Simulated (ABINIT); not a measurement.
# MgO (Fm-3m): making up for missing bands

Can a closure trick stand in for empty bands in GW on MgO (Fm-3m)?

Method: PBE and many-body steps on it, plane waves, in ABINIT 10.8.3.

### 1. Starting point

Symmetry: Fm-3m, No. 225, cubic system. Conventional cell: a = 4.194 Å, b = 4.194 Å, c = 4.194 Å, α = 90.00°, β = 90.00°, γ = 90.00°. Mg has 6 O at 2.10 Å nearest. O has 6 Mg at 2.10 Å nearest. Farther neighbours and most contacts between anions are not listed.

As a file:

```cif
data_structure
_symmetry_space_group_name_H-M 'Fm-3m'
_symmetry_Int_Tables_number 225
_cell_length_a 4.1940
_cell_length_b 4.1940
_cell_length_c 4.1940
_cell_angle_alpha 90.000
_cell_angle_beta 90.000
_cell_angle_gamma 90.000
_cell_volume 73.77
loop_
_atom_site_label
_atom_site_type_symbol
_atom_site_symmetry_multiplicity
_atom_site_Wyckoff_symbol
_atom_site_fract_x
_atom_site_fract_y
_atom_site_fract_z
_atom_site_occupancy
Mg1 Mg 4 a 0.00000 0.00000 0.00000 1
O1 O 4 b 0.50000 0.00000 0.00000 1
```

The cell and positions are those that the Materials Project relaxed with its own functionals (PBE, PBE+U or r2SCAN), kept fixed.

### 2. Empty states on the mesh, 6×6×6 mesh, 171 bands

This step: ABINIT 10.8.3; DFT, PBE, plane waves, norm-conserving pseudopotentials.

The sums over transitions need many empty states on a uniform mesh; this step solves for them.

Input file run.abi:

```
acell 3*1.0 Angstrom
rprim 
  -0.000000000000 2.097001392700 2.097001392700
  2.097001392700 0.000000000000 2.097001392700
  2.097001392700 2.097001392700 0.000000000000
ntypat 2
znucl 12 8
natom 2
typat 1 2
xred 
  0.000000000000 0.000000000000 0.000000000000
  0.500000000000 0.500000000000 0.500000000000
pp_dirpath "pseudos"
pseudos "Mg.upf, O.upf"
ecut 38
ngkpt 6 6 6
nshiftk 1
shiftk 0 0 0
kptopt 1
chksymbreak 0
irdden 1
istwfk *1
nband 171
prtvol 0
optdriver 6
gwr_task "HDIAGO"
paral_kgb 0
occopt 1
indata_prefix "in"
outdata_prefix "out"
tmpdata_prefix "tmp"
```

Run with:

```console
$ OMP_NUM_THREADS=1 mpirun -n 8 abinit run.abi > log
```

Log:

```text
.Version 10.8.3 of ABINIT. v10.8.2 released Aug 2026.

 Symmetries : space group Fm -3 m (#225); Bravais cF (face-center cubic)
[... echo of the input left out ...]
== DATASET  1 ==================================================================
-   mpi_nproc: 8, omp_nthreads: 1 (-1 if OMP is not activated)

--- !DatasetInfo
iteration_state: {dtset: 1, }
dimensions: {natom: 2, nkpt: 16, mband: 171, nsppol: 1, nspinor: 1, nspden: 1, mpw: 1411, }
cutoff_energies: {ecut:  38.0, pawecutdg:  -1.0, }
[...]
Direct band gap semiconductor
 Fundamental gap:     4.895 (eV)
   VBM:     4.841 (eV) at k: [ 0.0000E+00,  0.0000E+00,  0.0000E+00]
   CBM:     9.736 (eV) at k: [ 0.0000E+00,  0.0000E+00,  0.0000E+00]
 Direct gap:         4.895 (eV) at k: [ 0.0000E+00,  0.0000E+00,  0.0000E+00]

== END DATASET(S) ==============================================================
================================================================================

 -outvars: echo values of variables after computation  --------
           etotal      0.0000000000E+00
            nband         171
             nkpt          16
          spgroup         225
 [... the other variables as echoed above ...]

 Calculation completed.
```

It took 4.8 s on 8 MPI ranks of Intel Xeon Platinum 8488C (Sapphire Rapids), shared host; peak memory 1.4 GiB.

Numbers from this step:

```yaml
gap: 4.895 eV
k_of_the_valence_top: 0, 0, 0
k_of_the_conduction_bottom: 0, 0, 0
least_direct_gap: 4.895 eV
k_points_computed: 16
lowest_point_of_the_top_converged_band_above_the_valence_top: 218.9456 eV
```

On this mesh the gap is 4.895 eV.

The density comes from a self-consistent run that is not shown.

### 3. Screening, 6×6×6 mesh, 163 bands, screening to 304.8 eV

The RPA dielectric matrix is built and inverted for each q.

This step: RPA screening on PBE, plane waves, norm-conserving pseudopotentials.

Edit run.abi of step 2 so:

```diff
@@ -20,10 +20,11 @@
 chksymbreak 0
-irdden 1
 istwfk *1
-nband 171
-prtvol 0
-optdriver 6
-gwr_task "HDIAGO"
-paral_kgb 0
 occopt 1
+irdwfk 1
+optdriver 3
+nband 163
+ecuteps 11.2
+inclvkb 2
+awtr 1
+symchi 1
 indata_prefix "in"
```

Log:

```text
.Version 10.8.3 of ABINIT. v10.8.2 released Aug 2026.

 Symmetries : space group Fm -3 m (#225); Bravais cF (face-center cubic)
[... echo of the input left out ...]
== DATASET  1 ==================================================================
-   mpi_nproc: 8, omp_nthreads: 1 (-1 if OMP is not activated)

--- !DatasetInfo
iteration_state: {dtset: 1, }
dimensions: {natom: 2, nkpt: 16, mband: 163, nsppol: 1, nspinor: 1, nspden: 1, mpw: 1411, }
cutoff_energies: {ecut:  38.0, pawecutdg:  -1.0, }
electrons: {nelect:   1.60000000E+01, charge:   0.00000000E+00, occopt:   1.00000000E+00, tsmear:   1.00000000E-02, }

 SCREENING: Calculation of the susceptibility and dielectric matrices

 Based on a program developped by R.W. Godby, V. Olevano, G. Onida, and L. Reining.
 Incorporated in ABINIT by V. Olevano, G.-M. Rignanese, and M. Torrent.
.Using double precision arithmetic ; gwpc =  8

[... cell and pseudopotentials left out ...]
--------------------------------------------------------------------------------

 ==== K-mesh for the wavefunctions ====
 Number of points in the irreducible wedge :    16
[... list of points left out ...]
 Together with 48 symmetry operations and time-reversal symmetry
 yields   216 points in the full Brillouin Zone.

 ==== Q-mesh for the screening function ====
 Number of points in the irreducible wedge :    16
[... list of points left out ...]
 Together with 48 symmetry operations and time-reversal symmetry
 yields   216 points in the full Brillouin Zone.

 setmesh: FFT mesh size selected  =    24x   24x   24
          total number of points  =        13824

 vcoul_init : cutoff-mode = AUXILIARY_FUNCTION
 q-points for optical limit:   1
     1)      0.000010    0.000020    0.000030

- screening: taking advantage of time-reversal symmetry
- Maximum band index for partially occupied states nbvw = 8
- Remaining bands to be divided among processors   nbcw = 155
- Number of bands treated by each node ~19

 Number of electrons calculated from density =   16.0000; Expected =   16.0000
 average of density, n =  0.128557
 r_s =    1.2291
 omega_plasma =   34.5863 [eV]

 calculating chi0 at frequencies [eV] :
  1    0.000000E+00    0.000000E+00
  2    0.000000E+00    3.458631E+01

--------------------------------------------------------------------------------
  q-point number  1        q = ( 0.000000, 0.000000, 0.000000) [r.l.u.]
--------------------------------------------------------------------------------
[... chi0 elements left out ...]
 For q-point:  0.000010 0.000020 0.000030
  dielectric constant =   3.0176
  dielectric constant without local fields =   3.2383

  Average fulfillment of the sum rule on Im[epsilon] for q-point    1 :     86.14  [%]
[... wings left out ...]
  q-point number  2        q = ( 0.166667, 0.000000, 0.000000) [r.l.u.]
--------------------------------------------------------------------------------
[... chi0 elements left out ...]
  Average fulfillment of the sum rule on Im[epsilon] for q-point    2 :     97.25  [%]

 [... 14 further q-points ...]
```

It took 70 s on 8 MPI ranks; peak memory 1.6 GiB.

Numbers from this step:

```yaml
eps_infinity_with_local_fields_on_this_mesh_along_the_program_s_q_direction: 3.018
the_same_without_local_fields: 3.238
plasma_frequency: 34.59 eV
plane_waves_in_the_screening_matrix: 229
```

Local fields lower ε∞ by 7 %.

### 4. 163 bands

The self-energy is evaluated for the states that the input lists, and the levels follow from it, in one-shot runs by the linearised quasiparticle equation.

This step: G0W0 on PBE, plane waves, norm-conserving pseudopotentials.

Edit run.abi of step 3 so:

```diff
@@ -23,8 +23,15 @@
 irdwfk 1
-optdriver 3
+optdriver 4
 nband 163
+gwcalctyp 0
+ecutsigx 38
+symsigma 1
+nkptgw 1
+kptgw 
+  0.0000000000 0.0000000000 0.0000000000
+bdgw 
+  6 12
 ecuteps 11.2
-inclvkb 2
-awtr 1
-symchi 1
+irdscr 1
+ppmodel 1
 indata_prefix "in"
```

Log:

```text
.Version 10.8.3 of ABINIT. v10.8.2 released Aug 2026.

 Symmetries : space group Fm -3 m (#225); Bravais cF (face-center cubic)
[... echo of the input left out ...]
== DATASET  1 ==================================================================
-   mpi_nproc: 8, omp_nthreads: 1 (-1 if OMP is not activated)

--- !DatasetInfo
iteration_state: {dtset: 1, }
dimensions: {natom: 2, nkpt: 16, mband: 163, nsppol: 1, nspinor: 1, nspden: 1, mpw: 1411, }
cutoff_energies: {ecut:  38.0, pawecutdg:  -1.0, }
electrons: {nelect:   1.60000000E+01, charge:   0.00000000E+00, occopt:   1.00000000E+00, tsmear:   1.00000000E-02, }

 SIGMA: Calculation of the GW corrections

 Based on a program developped by R.W. Godby, V. Olevano, G. Onida, and L. Reining.
 Incorporated in ABINIT by V. Olevano, G.-M. Rignanese, and M. Torrent.
.Using double precision arithmetic ; gwpc =  8

[... cell and pseudopotentials left out ...]
--------------------------------------------------------------------------------

 ==== K-mesh for the wavefunctions ====
 Number of points in the irreducible wedge :    16
[... list of points left out ...]
 Together with 48 symmetry operations and time-reversal symmetry
 yields   216 points in the full Brillouin Zone.

 ==== Q-mesh for screening function ====
 Number of points in the irreducible wedge :    16
[... list of points left out ...]
 Together with 48 symmetry operations and time-reversal symmetry
 yields   216 points in the full Brillouin Zone.

 vcoul_init : cutoff-mode = AUXILIARY_FUNCTION
 q-points for optical limit:   1
     1)      0.000010    0.000020    0.000030
 setmesh: FFT mesh size selected  =    32x   32x   32
          total number of points  =        32768

 Number of electrons calculated from density =   16.0000; Expected =   16.0000
 average of density, n =  0.128557
 r_s =    1.2291
 omega_plasma =   34.5863 [eV]

 === KS Band Gaps ===
  >>>> For spin  1
   Minimum direct gap =   4.8948 [eV], located at k-point      :   0.0000  0.0000  0.0000
   Fundamental gap    =   4.8948 [eV], Top of valence bands at :   0.0000  0.0000  0.0000
                                       Bottom of conduction at :   0.0000  0.0000  0.0000
 SIGMA fundamental parameters:
 PLASMON POLE MODEL  1
 number of plane-waves for SigmaX                 1411
 number of plane-waves for SigmaC and W            229
 number of plane-waves for wavefunctions          1411
 number of bands                                   163
 number of independent spin polarizations            1
 number of spinorial components                      1
 number of k-points in IBZ                          16
 number of q-points in IBZ                          16
 number of symmetry operations                      48
 number of k-points in BZ                          216
 number of q-points in BZ                          216
 number of frequencies for dSigma/dE                 9
 frequency step for dSigma/dE [eV]                0.25
 number of omega for Sigma on real axis              0
 max omega for Sigma on real axis  [eV]           0.00
 zcut for avoiding poles [eV]                     0.10

 EPSILON^-1 parameters (SCR file):
 dimension of the eps^-1 matrix on file            229
 dimension of the eps^-1 matrix used               229
 number of plane-waves for wavefunctions          1411
 number of bands                                   163
 number of q-points in IBZ                          16
 number of frequencies                               2
 number of real frequencies                          1
 number of imag frequencies                          1

 matrix elements of self-energy operator (all in [eV])

 Perturbative Calculation

--- !SelfEnergy_ee
iteration_state: {dtset: 1, }
kpoint     : [   0.000,    0.000,    0.000, ]
spin       : 1
KS_gap     :    4.895
QP_gap     :    7.269
Delta_QP_KS:    2.374
data: !SigmaeeData |
     Band     E0 <VxcDFT>   SigX SigC(E0)      Z dSigC/dE  Sig(E)    E-E0       E
        6   4.841 -20.153 -25.631   3.575   0.807  -0.239 -21.689  -1.535   3.306
        7   4.841 -20.153 -25.631   3.575   0.807  -0.239 -21.689  -1.535   3.306
        8   4.841 -20.153 -25.631   3.575   0.807  -0.239 -21.689  -1.535   3.306
        9   9.736 -13.562  -8.944  -3.637   0.855  -0.170 -12.723   0.838  10.574
       10  20.877  -9.643  -3.728  -4.681   0.862  -0.160  -8.579   1.064  21.941
       11  20.877  -9.643  -3.728  -4.681   0.862  -0.160  -8.579   1.064  21.941
       12  20.877  -9.643  -3.728  -4.681   0.862  -0.160  -8.579   1.064  21.941

== END DATASET(S) ==============================================================
================================================================================

 -outvars: echo values of variables after computation  --------
           etotal      0.0000000000E+00
            nband         163
             nkpt          16
          spgroup         225
 [... the other variables as echoed above ...]

 Calculation completed.
```

It took 7 s on 8 MPI ranks; peak memory 1.6 GiB; 54 s of CPU time.

Numbers from this step:

```yaml
g0w0_gap_on_the_points_computed: 7.268 eV
starting_gap_on_the_mesh: 4.895 eV
k_of_the_valence_top: 0, 0, 0
k_of_the_conduction_bottom: 0, 0, 0
z_at_the_valence_top: 0.807
z_at_the_conduction_bottom: 0.855
least_direct_g0w0_gap_on_the_computed_points: 7.268 eV
```

The gap on the mesh goes from 4.89 eV to 7.27 eV, a correction of +2.37 eV.

### 5. Screening, 6×6×6 mesh, 21 bands, screening to 304.8 eV

This step: RPA screening on PBE, plane waves, norm-conserving pseudopotentials.

Edit run.abi of step 4 so:

```diff
@@ -23,15 +23,8 @@
 irdwfk 1
-optdriver 4
-nband 163
-gwcalctyp 0
-ecutsigx 38
-symsigma 1
-nkptgw 1
-kptgw 
-  0.0000000000 0.0000000000 0.0000000000
-bdgw 
-  6 12
+optdriver 3
+nband 21
 ecuteps 11.2
-irdscr 1
-ppmodel 1
+inclvkb 2
+awtr 1
+symchi 1
 indata_prefix "in"
```

Log:

```text
.Version 10.8.3 of ABINIT. v10.8.2 released Aug 2026.

 Symmetries : space group Fm -3 m (#225); Bravais cF (face-center cubic)
[... echo of the input left out ...]
== DATASET  1 ==================================================================
-   mpi_nproc: 8, omp_nthreads: 1 (-1 if OMP is not activated)

--- !DatasetInfo
iteration_state: {dtset: 1, }
dimensions: {natom: 2, nkpt: 16, mband: 21, nsppol: 1, nspinor: 1, nspden: 1, mpw: 1411, }
cutoff_energies: {ecut:  38.0, pawecutdg:  -1.0, }
electrons: {nelect:   1.60000000E+01, charge:   0.00000000E+00, occopt:   1.00000000E+00, tsmear:   1.00000000E-02, }

 SCREENING: Calculation of the susceptibility and dielectric matrices

 Based on a program developped by R.W. Godby, V. Olevano, G. Onida, and L. Reining.
 Incorporated in ABINIT by V. Olevano, G.-M. Rignanese, and M. Torrent.
.Using double precision arithmetic ; gwpc =  8

[... cell and pseudopotentials left out ...]
--------------------------------------------------------------------------------

 ==== K-mesh for the wavefunctions ====
 Number of points in the irreducible wedge :    16
[... list of points left out ...]
 Together with 48 symmetry operations and time-reversal symmetry
 yields   216 points in the full Brillouin Zone.

 ==== Q-mesh for the screening function ====
 Number of points in the irreducible wedge :    16
[... list of points left out ...]
 Together with 48 symmetry operations and time-reversal symmetry
 yields   216 points in the full Brillouin Zone.

 setmesh: FFT mesh size selected  =    24x   24x   24
          total number of points  =        13824

 vcoul_init : cutoff-mode = AUXILIARY_FUNCTION
 q-points for optical limit:   1
     1)      0.000010    0.000020    0.000030

- screening: taking advantage of time-reversal symmetry
- Maximum band index for partially occupied states nbvw = 8
- Remaining bands to be divided among processors   nbcw = 13
- Number of bands treated by each node ~1

 Number of electrons calculated from density =   16.0000; Expected =   16.0000
 average of density, n =  0.128557
 r_s =    1.2291
 omega_plasma =   34.5863 [eV]

 calculating chi0 at frequencies [eV] :
  1    0.000000E+00    0.000000E+00
  2    0.000000E+00    3.458631E+01

--------------------------------------------------------------------------------
  q-point number  1        q = ( 0.000000, 0.000000, 0.000000) [r.l.u.]
--------------------------------------------------------------------------------
[... chi0 elements left out ...]
 For q-point:  0.000010 0.000020 0.000030
  dielectric constant =   2.9688
  dielectric constant without local fields =   3.1781

  Average fulfillment of the sum rule on Im[epsilon] for q-point    1 :     18.89  [%]
[... wings left out ...]
  q-point number  2        q = ( 0.166667, 0.000000, 0.000000) [r.l.u.]
--------------------------------------------------------------------------------
[... chi0 elements left out ...]
  Average fulfillment of the sum rule on Im[epsilon] for q-point    2 :     43.50  [%]

 [... 14 further q-points ...]
```

Run time: 9.2 s. Hardware: 8 MPI ranks; peak memory 0.97 GiB.

Numbers from this step:

* ε∞ with local fields, on this mesh, along the program's q direction: 2.969
* the same without local fields: 3.178
* plasma frequency: 34.59 eV
* plane waves in the screening matrix: 229

(Continued in part 2 of 2.)

[Paths, hosts, dates, memory and timing lines, banners, echoed tables and standing remarks are left out of the program output.]

[Logs are printed without paths, hosts, clocks, repeated set-up lines and the standing remarks that a program may print on its own settings, such as how far it seeks lower states.]

[Runs of the session that timed out or met a known fault of the program may be left out.]

[Hosts, paths, dates, database ids (printed as entryN), source tags and the programs' standing remarks are cut or masked in the printed files.]

[G0W0 gaps are taken among the corrected bands and points alone; a level outside them can change the order at an edge.]

[Where the unnamed code stands beside ABINIT at settings called matched, ABINIT's density can come from a denser mesh and the files from another edition; pairs whose starting gaps differed by over 0.03 eV were left out, so agreement reads better than it is.]
